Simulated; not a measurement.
# Charge state 0 of V_Ga in GaN (P6_3mc), part 2 of 2

How does the lattice of GaN (P6_3mc) respond to V_Ga at charge 0, and which states lie at the filling edge? The model is a cell of 72 host atoms with 1 Ga taken out.

Plane-wave PAW DFT, r2SCAN and PBEsol; relaxation and single points of a defect supercell.

So far: Set-up; Relaxation, r2SCAN.

### Step 3. Single point on the relaxed structure

Level of this step: plane-wave PAW DFT, r2SCAN; single point of a neutral defect supercell on the structure relaxed with r2SCAN; PAW set soft_1.

Defect states can disperse in a cell of this size, so the energy is taken again at a 2×2×2 shifted mesh, on the relaxed structure. This run also reports how far each state near the gap is spread, and the spin density at the nuclei.

The sampling is now a 2×2×2 shifted mesh.

q0_M3.point/input.yaml reads:

```yaml
crystal:
  checkpoint: "../q0_M3.relax.run"
  host: checkpoint
basis:
  ecutwfc: 500
  xc_grid: 2
hamiltonian:
  xc: r2scan
  pseudopotentials: { kind: paw, paw: { folder: soft_1 } }
kpoints:
  mp_grid: { grid: [2, 2, 2], shift: [0.5, 0.5, 0.5] }
magnetization:
  spin_polarized: true
  initial_magnetization: 3
  spin_locking: { lock_magnetization: hard }
scf:
  occupations: { method: fermi_dirac, width: 0.01 }
  max_iter: 100
output:
  forces: true
  eigenvalues: true
  charged_corrections:
    epsilon: [5.83, 5.83, 6.02]
    static_epsilon: [10.1, 10.1, 11.19]
    defect_position: [0.444444, 0.555556, 0.499553]
  eigenstates: { localisation: true }
  populations: true
  efg: {}
checkpoint:
  read: "../q0_M3.relax.run"
  write: "../q0_M3.point.run"
  compress: false
  write_wavefunctions: false
  write_every: 100000
```

Launch:

```
dft run input.yaml --threads 8 --pin off --max-ram 15073MiB --backend cpu --events-out ev --progress --plain --runs-dir out
```

Numbers of over 12 decimals in the logs are rounded to 6 here.

What it wrote:

```text
[...]
crystal.checkpoint: the structure is that of <dir>, a `relax` run, at its step 6: its result, under r2scan at a charge of 0 e; 71 atoms read, 0 with a starting moment; crystal.structure_sha256 for this input is
[...]
Crystal: 71 atoms, lattice volume = 818.845 Å³
Basis set: ecut = 500 eV, 20899 PW (Γ), exchange–correlation on 144×144×160 points (8 copies of the dense FFT grid, shifted against one another)
Bands: 390, of which v1, the nominal top of the filled ones, is band 318 counted from 1 (317 counted from 0)
Symmetry: 1 space group operations
[...]
k-points: 4 of 8 (time reversal used)
[...]
Stability of the state it starts from, as read at its close in the collinear treatment: not read, because the mixer in use, unlike msr1, does not test its closes by its own steps (another_mixer); its run was given moments
Starting moments: Σ|m| = 3 μB on 71 of 71 sites; this step starts from the density that it was given
[...]
SCF iter  13: F=-146552.358623 eV  HF=-146552.358623 eV  |F-HF|=3.20e-9  |Δ(HF+E_count)|=   3.00e-8  Δρ=1.52e-6 (↑1.30e-6 ↓1.52e-6)  dr2=4.47e-8  dr2_τ=3.23e-10  dr2_m=8.64e-10  M=3.000 μB ∫|m|=3.506 μB  ethr=1.48e-11  ⟨swp⟩=3.5  Hψ=8025  notcnv=0
SCF 1 converged in 13 iterations: F = -146552.358623 eV  dr2 = 4.47e-8
[...]
this state was not tested for a lower state beside it, because the mixer in use, unlike msr1, does not test its closes by its own steps (another_mixer; see scf.mixing.algorithm and scf.lower_state_search)
SCF converged after 13 iterations
Magnetization: 3.0000 μB (319.0000 up, 316.0000 down)
Absolute magnetization: 3.5106 μB (∫|ρ↑−ρ↓|, with the PAW one-centre terms)
[...]
Per-site moments (μB) at R_I (Å): [(6.636464979689394e-5, 0.801131), (0.00119369, 0.790919), (-0.000727827, 0.796827), [... 68 left out ...]
Free energy (F): -146552.358623 eV
[...]
Internal energy: -146552.358623 eV  (E = F + TS)
E sigma→0 (E₀):  -146552.358623 eV
Fermi energy:    9.515571 (↑ 10.697401, ↓ 9.515571) eV
[...]
--- Forces (eV/Å), atoms counted from 1 ---
  atom   1  Ga    -0.03311465     0.00225949    -0.00452267
  atom   2  Ga     0.04425454     0.14258524    -0.02187060
  [... 8 atoms left out ...]
  atom  11  N      0.01173683    -0.03362020     0.03577985
  [... 1 atom left out ...]
  atom  13  Ga    -0.07877104    -0.02969438     0.01186730
  [... 12 atoms left out ...]
  atom  26  Ga    -0.01499940    -0.09256054     0.01778980
  [... 6 atoms left out ...]
  atom  33  Ga    -0.02922553     0.01959886    -0.08939902
  atom  34  N      0.09291680    -0.06051476    -0.02250685
  [... 1 atom left out ...]
  atom  36  Ga     0.06282578    -0.03480272     0.02492255
  [... 2 atoms left out ...]
  atom  39  N     -0.00212020     0.02603796     0.07587921
  [... 2 atoms left out ...]
  atom  42  N      0.03514783    -0.00057504     0.03442336
  [... 1 atom left out ...]
  atom  44  Ga    -0.01978729     0.07049569    -0.01427037
  [... 12 atoms left out ...]
  atom  57  Ga     0.08785280     0.04799005     0.02111416
  [... 14 atoms left out ...]
  max |Σ_I F_I| component: 8.37e-3 eV/Å
--- PAW observables at the nuclei: V_zz in 10²¹ V/m², potentials from the cell's mean, atoms counted from 1 ---
  [... 20 lines on atoms farther from the defect left out ...]
  atom  11  N  V_zz =    +5.783455   η = 0.0432   by run symmetry: allowed
            electrostatic potential = -517.231978 V   contact ρ = 1414.436320 e/Å³   contact ρ_s (e/Å³): all electrons +0.986979, valence +1.759545
  [... 2 lines on atoms farther from the defect left out ...]
  atom  13  Ga V_zz =    +2.650805   η = 0.3019   by run symmetry: allowed
[...]
atom  26  Ga V_zz =    -3.259849   η = 0.5599   by run symmetry: allowed
[...]
atom  33  Ga V_zz =    -2.485279   η = 0.1701   by run symmetry: allowed
[...]
atom  34  N  V_zz =    +2.998884   η = 0.0800   by run symmetry: allowed
[...]
atom  36  Ga V_zz =    +2.794794   η = 0.2702   by run symmetry: allowed
[...]
atom  39  N  V_zz =    +5.845732   η = 0.0052   by run symmetry: allowed
[...]
atom  42  N  V_zz =    +5.682451   η = 0.0447   by run symmetry: allowed
[...]
atom  44  Ga V_zz =    +2.543104   η = 0.2935   by run symmetry: allowed
[...]
atom  57  Ga V_zz =    -3.307396   η = 0.5744   by run symmetry: allowed
[...]
--- Band table (eV; the first three rows and the last of 8) ---
[...]
[... further k-points left out ...]
--- Löwdin populations: 71 sites ---
  site symbol       q [e]    m [muB]
     0     Ga     12.1485    -0.0006
     1     Ga     12.1461    -0.0244
  [... 8 atoms left out ...]
    10      N      5.6104     0.7616
  [... 1 atom left out ...]
    12     Ga     12.1447    -0.0244
  [... 12 atoms left out ...]
    25     Ga     12.1494    -0.0208
  [... 6 atoms left out ...]
    32     Ga     12.1471    -0.0185
    33      N      5.6892     0.5511
  [... 1 atom left out ...]
    35     Ga     12.1439    -0.0249
  [... 2 atoms left out ...]
    38      N      5.6106     0.7510
  [... 2 atoms left out ...]
    41      N      5.6135     0.7533
  [... 1 atom left out ...]
    43     Ga     12.1448    -0.0243
  [... 12 atoms left out ...]
    56     Ga     12.1495    -0.0208
  [... 14 atoms left out ...]
  spilling = 0.001792 (of n_electrons = 635.000000)
```

Elapsed: 4.4 min, on 8 threads of Arm Neoverse V2, shared host; peak memory 11 GiB.

Under r2SCAN at a 2×2×2 shifted mesh the largest force component on this structure is 0.14 eV/Å, so it isn't at rest in these settings.

States next to the filling edge at the first k-point, on the run's own zero (eigenstates.tsv). The participation number counts the atoms that a state is spread over, of 71; bands count from 0.

| spin | band | energy (eV) | occupation | participation | largest share on | share |
| --- | --- | --- | --- | --- | --- | --- |
| down | 310 | 8.494 | 1.00 | 42.3 | N38 | 0.05 |
| down | 311 | 8.531 | 1.00 | 42.8 | N34 | 0.05 |
| down | 312 | 8.564 | 1.00 | 44.0 | N59 | 0.04 |
| down | 313 | 8.734 | 1.00 | 46.1 | N7 | 0.03 |
| down | 314 | 8.795 | 1.00 | 46.6 | N67 | 0.03 |
| down | 315 | 9.178 | 1.00 | 7.9 | N34 | 0.28 |
| down | 316 | 9.853 | 0.00 | 7.2 | N11 | 0.22 |
| down | 317 | 10.205 | 0.00 | 5.9 | N39 | 0.34 |
| down | 318 | 10.312 | 0.00 | 6.1 | N11 | 0.26 |
| down | 319 | 13.101 | 0.00 | 67.6 | N24 | 0.02 |
| down | 320 | 13.847 | 0.00 | 59.5 | N62 | 0.03 |
| up | 313 | 8.459 | 1.00 | 41.0 | N50 | 0.05 |
| up | 314 | 8.495 | 1.00 | 42.9 | N12 | 0.04 |
| up | 315 | 8.534 | 1.00 | 42.3 | N28 | 0.04 |
| up | 316 | 8.589 | 1.00 | 30.4 | N34 | 0.12 |
| up | 317 | 8.757 | 1.00 | 47.4 | N59 | 0.03 |
| up | 318 | 8.816 | 1.00 | 41.5 | N34 | 0.06 |
| up | 319 | 13.034 | 0.00 | 68.0 | N24 | 0.02 |
| up | 320 | 13.806 | 0.00 | 59.6 | N62 | 0.03 |
| up | 321 | 13.856 | 0.00 | 57.8 | N35 | 0.04 |
| up | 322 | 14.138 | 0.00 | 61.9 | Ga52 | 0.03 |
| up | 323 | 14.174 | 0.00 | 60.8 | Ga22 | 0.03 |

Under r2SCAN at the first k-point of a 2×2×2 shifted mesh, the highest filled state is spin down, spread over 8 of 71 atoms, and the lowest empty one, 0.68 eV above it, is spin down, spread over 7 of 71 atoms.

Löwdin populations of the atoms near the centre, and their excess over far atoms of the same element, which can also hold differences between inequivalent host sites (the log counts sites from 0):

| atom | distance from the centre (Å) | electrons | excess |
| --- | --- | --- | --- |
| N34 | 2.06 | 5.689 | -0.127 |
| N39 | 2.14 | 5.611 | -0.206 |
| N42 | 2.15 | 5.613 | -0.203 |
| N11 | 2.15 | 5.610 | -0.206 |
| Ga26 | 3.16 | 12.149 | 0.001 |
| Ga57 | 3.16 | 12.149 | 0.001 |
| Ga33 | 3.16 | 12.147 | -0.001 |
| Ga13 | 3.18 | 12.145 | -0.004 |

The largest moments in the atoms' spheres: N11 0.54, N42 0.53, N39 0.53, N34 0.39, N27 0.07, N58 0.07 μB.

Contact couplings A = (2/3) μ0 ge μB gN μN ρs / (2S h), for each element's most abundant magnetic isotope:

| atom | isotope | distance from the centre (Å) | contact spin density (e/Å³) | A (MHz) |
| --- | --- | --- | --- | --- |
| Ga10 | 69Ga | 3.20 | -0.718 | -38.2 |
| Ga41 | 69Ga | 3.20 | -0.717 | -38.1 |
| Ga2 | 69Ga | 3.19 | -0.667 | -35.5 |
| Ga65 | 69Ga | 3.19 | -0.664 | -35.3 |
| Ga9 | 69Ga | 3.19 | -0.636 | -33.8 |
| Ga40 | 69Ga | 3.19 | -0.634 | -33.7 |
| Ga13 | 69Ga | 3.18 | -0.620 | -33.0 |
| Ga44 | 69Ga | 3.18 | -0.617 | -32.8 |
| Ga36 | 69Ga | 3.18 | -0.607 | -32.3 |
| Ga26 | 69Ga | 3.16 | -0.597 | -31.7 |

### Step 4. Single point on the relaxed structure, PBEsol

PBEsol on the same structure is run to see how far the result rests on the functional, though not on the errors that semilocal functionals share.

q0_M3.pbesol/input.yaml reads:

```yaml
crystal:
  checkpoint: "../q0_M3.relax.run"
  host: checkpoint
basis:
  ecutwfc: 420
  xc_grid: 2
hamiltonian:
  xc: pbesol
  pseudopotentials: { kind: paw, paw: { folder: soft_1 }, xc_functional: pbe }
kpoints:
  mp_grid: { grid: [2, 2, 2], shift: [0.5, 0.5, 0.5] }
magnetization:
  spin_polarized: true
  initial_magnetization: 3
  spin_locking: { lock_magnetization: hard }
scf:
  occupations: { method: fermi_dirac, width: 0.01 }
  max_iter: 100
output:
  forces: true
  eigenvalues: true
  charged_corrections:
    epsilon: [5.83, 5.83, 6.02]
    static_epsilon: [10.1, 10.1, 11.19]
    defect_position: [0.444444, 0.555556, 0.499553]
checkpoint:
  write: "../q0_M3.pbesol.run"
  compress: false
  write_wavefunctions: false
  write_every: 100000
```

What it wrote:

```text
[...]
Crystal: 71 atoms, lattice volume = 818.845 Å³
Basis set: ecut = 420 eV, 15995 PW (Γ), exchange–correlation on 128×128×144 points (8 copies of the dense FFT grid, shifted against one another)
Bands: 390, of which v1, the nominal top of the filled ones, is band 318 counted from 1 (317 counted from 0)
Symmetry: 1 space group operations
[...]
k-points: 4 of 8 (time reversal used)
[...]
Starting moments: Σ|m| = 3 μB on 4 of 71 sites
[...]
SCF iter   1: F=—  HF=-144691.903665 eV  |F-HF|=—  |Δ(HF+E_count)|=         —  Δρ=5.31e-2 (↑5.19e-2 ↓5.31e-2)  dr2=7.51e1  dr2_m=6.07e-1  M=3.000 μB ∫|m|=3.288 μB  β_m=0.30  ethr=3.10e-3  ⟨swp⟩=5.2  Hψ=9893  notcnv=0  defer=59
[...]
atom   2  Ga     0.01898929     0.32461002    -0.05896119
  [... 8 atoms left out ...]
  atom  11  N     -0.01078774    -0.04765614     0.01206287
  [... 1 atom left out ...]
  atom  13  Ga     0.08467421     0.06619352    -0.06668284
  [... 12 atoms left out ...]
  atom  26  Ga    -0.04150714    -0.09714902     0.05142773
  [... 6 atoms left out ...]
  atom  33  Ga    -0.03302808     0.02159452    -0.07654131
  atom  34  N      0.13300446    -0.08308355    -0.06302380
  [... 1 atom left out ...]
  atom  36  Ga    -0.10486953     0.06178454    -0.01899403
  [... 2 atoms left out ...]
  atom  39  N     -0.00197909     0.02467187     0.10328711
  [... 2 atoms left out ...]
  atom  42  N      0.03614182     0.02651852     0.01031958
  [... 1 atom left out ...]
  atom  44  Ga    -0.02115621    -0.11884380    -0.09020760
  [... 12 atoms left out ...]
  atom  57  Ga     0.07728103     0.07370895     0.05516609
  [... 14 atoms left out ...]
  max |Σ_I F_I| component: 4.19e-5 eV/Å
--- Band table (eV; the first three rows and the last of 8) ---
[...]
[... further k-points left out ...]
[key lines of the parts left out:]
SCF converged after 14 iterations
Magnetization: 3.0000 μB (319.0000 up, 316.0000 down)
Free energy (F): -144671.845948 eV
Fermi energy:    9.301201 (↑ 10.612799, ↓ 9.281077) eV
```

Elapsed: 2.6 min, on 8 threads; peak memory 10 GiB.

Under PBEsol at a 2×2×2 shifted mesh the largest force component on this structure is 0.32 eV/Å, so it isn't at rest in these settings. Filled and empty levels lie 0.32 eV apart.

The largest moments in the atoms' spheres: N11 0.47, N42 0.46, N39 0.46, N34 0.38, N58 0.08, N27 0.08 μB.

From the caveats of place-levels on the r2SCAN run of this state at a 2×2×2 shifted mesh, each cut to its opening words:

- charge 0 (3 μB): flagged: stability check not made

### Step 5. What came out

* charge: 0
* total moment: 3.00 μB, locked in the input
* energy gained in the first finished relaxation of this state as set up: 2.26 eV, from the randomly displaced start
* largest displacement from the ideal sites (r2SCAN): 0.21 Å
* atoms nearest to the centre (r2SCAN): N 2.06, N 2.14, N 2.15, N 2.15, Ga 3.16, Ga 3.16, Ga 3.16, Ga 3.18, Ga 3.18, Ga 3.18, Ga 3.19, Ga 3.19, Ga 3.19, Ga 3.19 Å
* highest filled state at the first k-point: spin down, spread over 8 of 71 atoms
* lowest empty state at the first k-point: 0.68 eV above it, spin down, spread over 7 of 71 atoms
* largest moment in an atom's sphere: 0.54 μB on N11; 2 others come within a tenth of that
* largest contact hyperfine coupling: -38 MHz (69Ga, Ga10)
* largest moment in an atom's sphere: 0.47 μB on N11; 2 others come within a tenth of that

In words: At charge 0 the cell relaxes by 2.26 eV from its start (a figure that depends in part on that start) in its first finished relaxation; after the last one (r2SCAN) atoms stand up to 0.21 Å from the ideal sites; at the first k-point the highest filled state is spread over 8 of 71 atoms and the lowest empty one lies 0.68 eV above it. place-levels (r2SCAN) holds charge 0 at 3 μB (lowest) and 1 μB (0.14 eV over the lowest), and puts (+1/0) at 0.00 eV and (0/−1) at 0.88 eV above the valence top, with a gap of 2.35 eV. The energy fell by 2.265 eV from the randomly displaced start; against the sites as typed, N11 ends farthest off, by 0.21 Å, once the mean shift is taken out. Under r2SCAN at a 2×2×2 shifted mesh the largest force component on this structure is 0.14 eV/Å, so it isn't at rest in these settings. Limits: r2SCAN makes the gap too small and tends to spread out bound carriers; force components of up to 0.14 eV/Å remain in a run at the final settings.

[Logs are printed without paths, hosts, clocks, repeated set-up lines and the standing remarks that a program may print on its own settings, such as how far it seeks lower states.]

[Hosts, paths, dates, database ids (printed as entryN), source tags and the programs' standing remarks are cut or masked in the printed files.]

[A defect's name tells the site on which it was built; relaxed atoms can leave that site.]

[For some hosts the program warned that the k-mesh of the response run may be too coarse for force constants and the static dielectric constant; such warnings are not shown here.]
